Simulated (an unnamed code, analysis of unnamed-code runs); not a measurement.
# InS(100): segregation of Se_S

Question: does neutral Se_S prefer the (100) surface of InS or the inside, and by how much? The same defect is put at one site in each of several layers from the top towards the middle of one slab. Model: a cell of 48 host atoms with 1 S taken out and 1 Se put in.

Program: the unnamed code. Level of theory: plane-wave PAW DFT, PBE and LDA; a slab with vacuum, neutral defects. Results are calculated unless marked as measured.

## 1. Starting point

The cell holds 48 atoms: 24 In, 23 S and 1 Se. Cell: a = 9.414 Å, b = 10.651 Å, c = 23.000 Å, α = 90.0°, β = 90.0°, γ = 90.0°. It derives from InS (space group Pnnm), repeated 2×1×1. Vacuum lies along c. Nearest the centre at fractional (0.533, 0.659, 0.727): Se48 at 0.00 Å, In12 at 2.39 Å, In34 at 2.51 Å, S23 at 3.44 Å, S46 at 3.73 Å, In10 at 3.89 Å, S22 at 3.91 Å, In9 at 4.10 Å.

As a file:

```xyz
48
Lattice="9.4139 0.0000 0.0000 0.0000 10.6511 0.0000 0.0000 0.0000 23.0000" Properties=species:S:1:pos:R:3
In    2.4700    3.9367    6.9767
In    2.2345    6.7172    6.9767
In    0.6358    1.2416    8.2852
In    4.0718    9.4107    8.2871
In    2.9950    4.0557   10.6415
In    1.7141    6.5965   10.6420
In    0.6411    1.2716   12.3584
In    4.0675    9.3813   12.3596
In    2.9868    4.0837   14.7150
In    1.7221    6.5689   14.7151
In    0.1149    1.3911   16.0221
In    4.5953    9.2626   16.0234
S     2.0535    1.6948    6.2694
S     2.6524    8.9595    6.2719
S     4.5502    3.6830    8.5271
S     0.1562    6.9701    8.5290
S     2.2110    1.6479   10.3981
S     2.4969    9.0049   10.3998
S     4.5638    3.6781   12.6022
S     0.1451    6.9745   12.6025
S     2.1954    1.6443   14.4728
S     2.5141    9.0084   14.4748
S     4.4057    3.6332   16.7307
S     0.3039    7.0203   16.7312
In    7.1761    3.9357    6.9748
In    6.9450    6.7167    6.9752
In    5.3400    1.2427    8.2848
In    8.7801    9.4104    8.2849
In    7.7018    4.0565   10.6390
In    6.4203    6.5970   10.6398
In    5.3490    1.2708   12.3581
In    8.7745    9.3819   12.3583
In    7.6984    4.0867   14.7113
In    6.4267    6.5675   14.7132
In    4.8287    1.3924   16.0251
In    9.2969    9.2614   16.0250
S     6.7549    1.6950    6.2670
S     7.3669    8.9570    6.2663
S     9.2569    3.6814    8.5245
S     4.8651    6.9713    8.5257
S     6.9179    1.6485   10.3973
S     7.2041    9.0050   10.3985
S     9.2731    3.6804   12.5983
S     4.8507    6.9730   12.6006
S     6.9068    1.6463   14.4717
S     7.2179    9.0078   14.4724
S     9.1125    3.6331   16.7296
Se    5.0130    7.0212   16.7316
```

The cell's shortest repeat is 9.4 Å.

## 2. The clean slab

The slab is cut stoichiometric, symmetric and without a dipole, at the in-plane lattice of the database's bulk structure, and all its atoms relax. Miller indices refer to pymatgen's conventional standard cell, whose axes can be ordered otherwise than in the space-group symbol.

File slab/input.yaml:

```yaml
crystal:
  lattice:
    - [4.706971, 0.0, 0.0]
    - [0.0, 10.651148, 0.0]
    - [0.0, 0.0, 23.0]
  atoms:
    - { symbol: In, position: [0.6257491, 0.3806566, 0.285058] }
    - { symbol: In, position: [0.3742509, 0.6193434, 0.285058] }
    - { symbol: In, position: [0.1257491, 0.1193434, 0.3710348] }
    - { symbol: In, position: [0.8742509, 0.8806566, 0.3710348] }
    - { symbol: In, position: [0.6257491, 0.3806566, 0.4570116] }
    - { symbol: In, position: [0.3742509, 0.6193434, 0.4570116] }
    - { symbol: In, position: [0.1257491, 0.1193434, 0.5429884] }
    - { symbol: In, position: [0.8742509, 0.8806566, 0.5429884] }
    - { symbol: In, position: [0.6257491, 0.3806566, 0.6289652] }
    - { symbol: In, position: [0.3742509, 0.6193434, 0.6289652] }
    - { symbol: In, position: [0.1257491, 0.1193434, 0.714942] }
    - { symbol: In, position: [0.8742509, 0.8806566, 0.714942] }
    - { symbol: S, position: [0.4612906, 0.1549786, 0.285058] }
    - { symbol: S, position: [0.5387094, 0.8450214, 0.285058] }
    - { symbol: S, position: [0.9612906, 0.3450214, 0.3710348] }
    - { symbol: S, position: [0.0387094, 0.6549786, 0.3710348] }
    - { symbol: S, position: [0.4612906, 0.1549786, 0.4570116] }
    - { symbol: S, position: [0.5387094, 0.8450214, 0.4570116] }
    - { symbol: S, position: [0.9612906, 0.3450214, 0.5429884] }
    - { symbol: S, position: [0.0387094, 0.6549786, 0.5429884] }
    - { symbol: S, position: [0.4612906, 0.1549786, 0.6289652] }
    - { symbol: S, position: [0.5387094, 0.8450214, 0.6289652] }
    - { symbol: S, position: [0.9612906, 0.3450214, 0.714942] }
    - { symbol: S, position: [0.0387094, 0.6549786, 0.714942] }
basis:
  ecutwfc: 420
  xc_grid: 2
hamiltonian:
  xc: pbe
  pseudopotentials: { kind: paw, paw: { folder: soft_1 } }
kpoints:
  mp_grid: { grid: [2, 1, 1] }
scf:
  occupations: { method: fermi_dirac, width: 0.01 }
  max_iter: 80
relax:
  f_tol: 0.01
  max_steps: 100
  random_displacement: { amplitude: 0.03, seed: 4299 }
output:
  forces: true
  eigenvalues: true
```

The run is started by

```
dft run input.yaml --threads 32 --pin off --max-ram 84787MiB --backend cuda --events-out ev --progress --plain --runs-dir out --max-vram 78GiB
```

Numbers of over 12 decimals in the logs are rounded to 6 here.

The log of the run:

```text
[... repeated set-up lines and file paths are left out, and long positions are rounded to six places ...]
The last accepted step is kept in <dir> (removed where the run ends without a failure and the disk answers)
Engine: dft, aarch64-unknown-linux-gnu
Pseudopotentials: kind: paw
Pseudopotential: In, paw, valence charge 13, recommended cutoff 420 eV (normal), soft_1/In.paw
Pseudopotential: S, paw, valence charge 6, recommended cutoff 420 eV (normal), soft_1/S.paw
Functional definition: PBE
  parameter kappa = 0.804
  parameter beta = 0.066725
  exchange = pbe_x(kappa = kappa, mu = beta*pi^2/3)
  correlation = pbe_c(beta = beta)
[...]
Crystal: 24 atoms, lattice volume = 1153.097 Å³
Basis set: ecut = 420 eV, 22513 PW (Γ), exchange–correlation on 64×144×320 points (8 copies of the dense FFT grid, shifted against one another)
Bands: 138, of which v1, the nominal top of the filled ones, is band 114 counted from 1 (113 counted from 0)
Symmetry: 1 space group operations
k-points: 2
Non-local potential: In, projectors of the file, l = 0: 2, l = 1: 2, l = 2: 2, l = 3: 1
Non-local potential: S, projectors of the file, l = 0: 2, l = 1: 2, l = 2: 1
PAW form: soft (Blöchl's): semilocal exchange-correlation on the pseudo side does not see the compensation charge
PAW one-centre angular grid: In, 590 points (default); XC on 64 Gauss nodes
PAW one-centre angular grid: S, 110 points (default); XC on 64 Gauss nodes
Initial density: superposition of atomic densities (neutral atoms: chi_scale 0, normalization atom)
Initial wavefunctions: pseudopotential atomic-orbital guess
[...]
Functional: x = pbe(κ = 0.804, μ = 0.219515), c = pbe(β = 0.066725)
SCF iter   1: F=—  HF=-78015.598850 eV  |F-HF|=—  |Δ(HF+E_count)|=         —  Δρ=3.01e-2  dr2=2.78e1  ethr=3.10e-3  ⟨swp⟩=7.0  Hψ=1252  notcnv=0
preconditioner: auto → Resta (q_TF=auto, 2.082 Å⁻¹)  ε∞=2.7  [insulator: Δε(μ)=1.976 eV  Ē_g=12.823 eV  σ=0.010 eV  W_gap=1.00  n_scr=182 (ndim 8)  ℏωp=16.5 eV  f_vac=0.425  D(μ)=0.00/eV (n_scr^D=0)  ε∞_Penn≈2.7  vacuum switching on, ρ_ref=1.2e-2 e/Å³]
SCF iter   2: F=—  HF=-78008.437158 eV  |F-HF|=—  |Δ(HF+E_count)|=    7.16e0  Δρ=1.33e-2  dr2=2.64e0  ethr=3.10e-3  ⟨swp⟩=4.5  Hψ=613  notcnv=0  defer=40
[...]
SCF iter  10: F=-78008.112983 eV  HF=-78008.112985 eV  |F-HF|=1.67e-6  |Δ(HF+E_count)|=   1.95e-6  Δρ=7.32e-6  dr2=2.49e-6  ethr=1.10e-9  ⟨swp⟩=16.0  Hψ=1617  notcnv=0
SCF 1 converged in 10 iterations: F = -78008.112983 eV  dr2 = 2.49e-6
[...]
relax step   1: F+E_penalty+E_count = -78008.11298284 eV  Δ(F+E_penalty+E_count) = +0.000e0 eV  max|allowed force component| = 1.663e0 eV/Å  Δτ_max = 0.0000 Å  (10 SCF iters, dr2 threshold 2.50e-6 eV, accepted)
[...]
relax step   2: F+E_penalty+E_count = -78009.40647912 eV  Δ(F+E_penalty+E_count) = -1.293e0 eV  max|allowed force component| = 5.884e-1 eV/Å  Δτ_max = 0.1946 Å  (6 SCF iters, dr2 threshold 1.00e-4 eV, accepted)
[...]
relax step   5: F+E_penalty+E_count = -78010.19368030 eV  Δ(F+E_penalty+E_count) = +5.288e-2 eV  max|allowed force component| = 2.264e-1 eV/Å  Δτ_max = 0.2000 Å  (8 SCF iters, dr2 threshold 2.98e-6 eV, rejected (line search))
[...]
relax step   7: F+E_penalty+E_count = -78010.28413790 eV  Δ(F+E_penalty+E_count) = -5.006e-4 eV  max|allowed force component| = 7.348e-3 eV/Å  Δτ_max = 0.0155 Å  (7 SCF iters, accepted)
SCF converged after 7 iterations
[...]
k-point 1: bands = ["-13.6645", "-13.6635", "-13.4822", "-13.4811", [... 49 left out ...] "-12.8271", "-12.7824", "-12.7814", "-12.7"]
--- Relaxed structure (7 steps of the walk, 6 accepted, 0 SCFs on fresh bases) ---
  F+E_penalty+E_count = -78010.28413790 eV   max|allowed force component| = 7.348e-3 eV/Å
  atoms:
    - { symbol: In, position: [0.532993, 0.365338, 0.301045] }
    - { symbol: In, position: [0.467208, 0.634832, 0.301076] }
    - { symbol: In, position: [0.132278, 0.117851, 0.361789] }
    - { symbol: In, position: [0.867909, 0.882327, 0.361793] }
    - { symbol: In, position: [0.628431, 0.377390, 0.460850] }
    - { symbol: In, position: [0.371940, 0.622780, 0.460861] }
    - { symbol: In, position: [0.128459, 0.122783, 0.539148] }
    - { symbol: In, position: [0.871907, 0.877425, 0.539151] }
    - { symbol: In, position: [0.632415, 0.382367, 0.638195] }
    - { symbol: In, position: [0.367921, 0.617859, 0.638188] }
    - { symbol: In, position: [0.033182, 0.134833, 0.698879] }
    - { symbol: In, position: [0.967145, 0.865368, 0.698875] }
    - { symbol: S, position: [0.463378, 0.145917, 0.276494] }
    - { symbol: S, position: [0.537120, 0.854200, 0.276449] }
    - { symbol: S, position: [0.977174, 0.349440, 0.369726] }
    - { symbol: S, position: [0.023195, 0.650754, 0.369756] }
    - { symbol: S, position: [0.474298, 0.148538, 0.453787] }
    - { symbol: S, position: [0.526058, 0.851637, 0.453789] }
    - { symbol: S, position: [0.974404, 0.351647, 0.546192] }
    - { symbol: S, position: [0.025949, 0.648541, 0.546200] }
    - { symbol: S, position: [0.477343, 0.150774, 0.630219] }
    - { symbol: S, position: [0.523042, 0.849455, 0.630207] }
    - { symbol: S, position: [0.963460, 0.354217, 0.723493] }
    - { symbol: S, position: [0.037044, 0.646012, 0.723511] }
```

Elapsed: 4.2 s, on 1 × NVIDIA GB200 with 32 threads of Arm Neoverse V2, shared host; peak memory 1.2 GiB; 13 s of CPU time.

Relaxation path:

| step | energy less that of the first step (eV) | largest force component (eV/Å) |
| --- | --- | --- |
| 1 | 0.0000 | 1.6630 |
| 2 | -1.2935 | 0.5884 |
| 3 | -1.8698 | 0.4174 |
| 4 | -2.1336 | 0.1509 |
| 5 | -2.0807 | 0.2264 |
| 6 | -2.1707 | 0.0119 |
| 7 | -2.1712 | 0.0073 |

Relaxation step 5 was tried and not accepted.

The atoms that moved most (Å, from the sites as typed, ahead of the random displacement):

| atom | dx | dy | dz | length |
| --- | --- | --- | --- | --- |
| In1 | -0.437 | -0.164 | 0.368 | 0.595 |
| In11 | -0.437 | 0.164 | -0.369 | 0.595 |
| In12 | 0.436 | -0.164 | -0.369 | 0.595 |
| In2 | 0.437 | 0.164 | 0.369 | 0.595 |
| S14 | -0.008 | 0.097 | -0.198 | 0.220 |
| S24 | -0.009 | -0.097 | 0.197 | 0.220 |
| S23 | 0.009 | 0.097 | 0.197 | 0.220 |
| S13 | 0.009 | -0.098 | -0.197 | 0.220 |

Final coordinates:

```xyz
24
Lattice="4.7070 0.0000 0.0000 0.0000 10.6511 0.0000 0.0000 0.0000 23.0000" Properties=species:S:1:pos:R:3
In    2.5088    3.8913    6.9240
In    2.1991    6.7617    6.9247
In    0.6226    1.2553    8.3211
In    4.0852    9.3978    8.3212
In    2.9580    4.0196   10.5996
In    1.7507    6.6333   10.5998
In    0.6047    1.3078   12.4004
In    4.1040    9.3456   12.4005
In    2.9768    4.0726   14.6785
In    1.7318    6.5809   14.6783
In    0.1562    1.4361   16.0742
In    4.5523    9.2172   16.0741
S     2.1811    1.5542    6.3594
S     2.5282    9.0982    6.3583
S     4.5995    3.7219    8.5037
S     0.1092    6.9313    8.5044
S     2.2325    1.5821   10.4371
S     2.4761    9.0709   10.4371
S     4.5865    3.7454   12.5624
S     0.1221    6.9077   12.5626
S     2.2468    1.6059   14.4950
S     2.4619    9.0477   14.4948
S     4.5350    3.7728   16.6403
S     0.1744    6.8808   16.6408
```

With the common shift taken out, atoms move by up to 0.59 Å from the bulk-cut sites, and by up to 0.37 Å along the normal.

On a dense mesh the slab's energy differs by 60 meV an atom, so the supercells take one more k-point along each vector.

## 3. Does the supercell reconstruct?

The clean supercell is relaxed from displaced atoms, since a reconstruction that only the larger cell allows would otherwise be counted to the defect.

File pristine.relax/input.yaml:

```yaml
crystal:
  lattice:
    - [9.413942, 0.0, 0.0]
    - [0.0, 10.651148, 0.0]
    - [0.0, 0.0, 23.0]
  atoms:
    - { symbol: In, position: [0.26649637, 0.36533829, 0.30104544] }
    - { symbol: In, position: [0.23360391, 0.63483247, 0.30107575] }
    - { symbol: In, position: [0.06613902, 0.11785127, 0.36178851] }
    - { symbol: In, position: [0.43395453, 0.88232739, 0.36179291] }
[... 38 atom lines left out ...]
    - { symbol: S, position: [0.98720188, 0.35164653, 0.54619181] }
    - { symbol: S, position: [0.51297463, 0.64854115, 0.54619953] }
    - { symbol: S, position: [0.73867135, 0.15077436, 0.63021914] }
    - { symbol: S, position: [0.76152085, 0.84945451, 0.63020708] }
    - { symbol: S, position: [0.98173024, 0.35421689, 0.72349297] }
    - { symbol: S, position: [0.51852185, 0.64601217, 0.72351131] }
basis:
  ecutwfc: 420
  xc_grid: 2
hamiltonian:
  xc: pbe
  pseudopotentials: { kind: paw, paw: { folder: soft_1 } }
kpoints:
  mp_grid: { grid: [2, 2, 1] }
scf:
  occupations: { method: fermi_dirac, width: 0.01 }
  max_iter: 100
output:
  forces: true
relax:
  f_tol: 0.015
  max_steps: 80
  random_displacement: { amplitude: 0.05, seed: 4308 }
```

The log of the run:

```text
[...]
Crystal: 48 atoms, lattice volume = 2306.194 Å³
Basis set: ecut = 420 eV, 45061 PW (Γ), exchange–correlation on 128×144×320 points (8 copies of the dense FFT grid, shifted against one another)
Bands: 276, of which v1, the nominal top of the filled ones, is band 228 counted from 1 (227 counted from 0)
Symmetry: 1 space group operations
k-points: 4
[...]
SCF iter   1: F=—  HF=-156029.760527 eV  |F-HF|=—  |Δ(HF+E_count)|=         —  Δρ=2.92e-2  dr2=4.60e1  ethr=3.10e-3  ⟨swp⟩=6.8  Hψ=4970  notcnv=0  defer=45
[...]
SCF iter   2: F=—  HF=-156017.708582 eV  |F-HF|=—  |Δ(HF+E_count)|=    1.21e1  Δρ=1.30e-2  dr2=4.64e0  ethr=3.10e-3  ⟨swp⟩=4.5  Hψ=2656  notcnv=0  defer=168
[...]
SCF iter  10: F=-156017.176345 eV  HF=-156017.176346 eV  |F-HF|=9.87e-7  |Δ(HF+E_count)|=   1.08e-7  Δρ=5.67e-6  dr2=2.00e-6  ethr=1.23e-9  ⟨swp⟩=4.5  Hψ=3864  notcnv=0
[...]
- { symbol: In, position: [0.182474, 0.619485, 0.462811] }
    - { symbol: In, position: [0.068492, 0.119552, 0.537434] }
    - { symbol: In, position: [0.432459, 0.880946, 0.537487] }
[...]
- { symbol: S, position: [0.218520, 0.159280, 0.272695] }
    - { symbol: S, position: [0.282141, 0.841344, 0.272805] }
    - { symbol: S, position: [0.483740, 0.345951, 0.370856] }
    - { symbol: S, position: [0.016978, 0.654560, 0.370940] }
    - { symbol: S, position: [0.235256, 0.154878, 0.452203] }
    - { symbol: S, position: [0.265621, 0.845600, 0.452280] }
    - { symbol: S, position: [0.485176, 0.345491, 0.548034] }
    - { symbol: S, position: [0.015803, 0.654979, 0.548047] }
[...]
- { symbol: In, position: [0.818157, 0.383849, 0.639736] }
    - { symbol: In, position: [0.683071, 0.616768, 0.639818] }
    - { symbol: In, position: [0.513318, 0.130894, 0.696857] }
    - { symbol: In, position: [0.987955, 0.869684, 0.696851] }
[...]
- { symbol: S, position: [0.734071, 0.154731, 0.629319] }
    - { symbol: S, position: [0.767115, 0.845874, 0.629349] }
    - { symbol: S, position: [0.968371, 0.341265, 0.727487] }
    - { symbol: S, position: [0.532902, 0.659362, 0.727573] }
[key lines of the parts left out:]
SCF converged after 7 iterations
```

Elapsed: 5.3 s, on 1 × NVIDIA GB200 with 32 threads; peak memory 1.4 GiB; 20 s of CPU time.

Atoms end at most 0.21 Å from the small cell's positions, with the small cell's period kept: the change of k-points moves them, and the defects are built on these positions.

(Part 1 of 2 ends here.)

[Logs are printed without paths, hosts, clocks, repeated set-up lines and the standing remarks that a program may print on its own settings, such as how far it seeks lower states.]

[Hosts, paths, dates, database ids (printed as entryN), source tags and the programs' standing remarks are cut or masked in the printed files.]

[Maps of the electrostatic potential energy from the unnamed code leave out the sawtooth potential of an applied field or a dipole correction, so their vacuum need not be flat.]
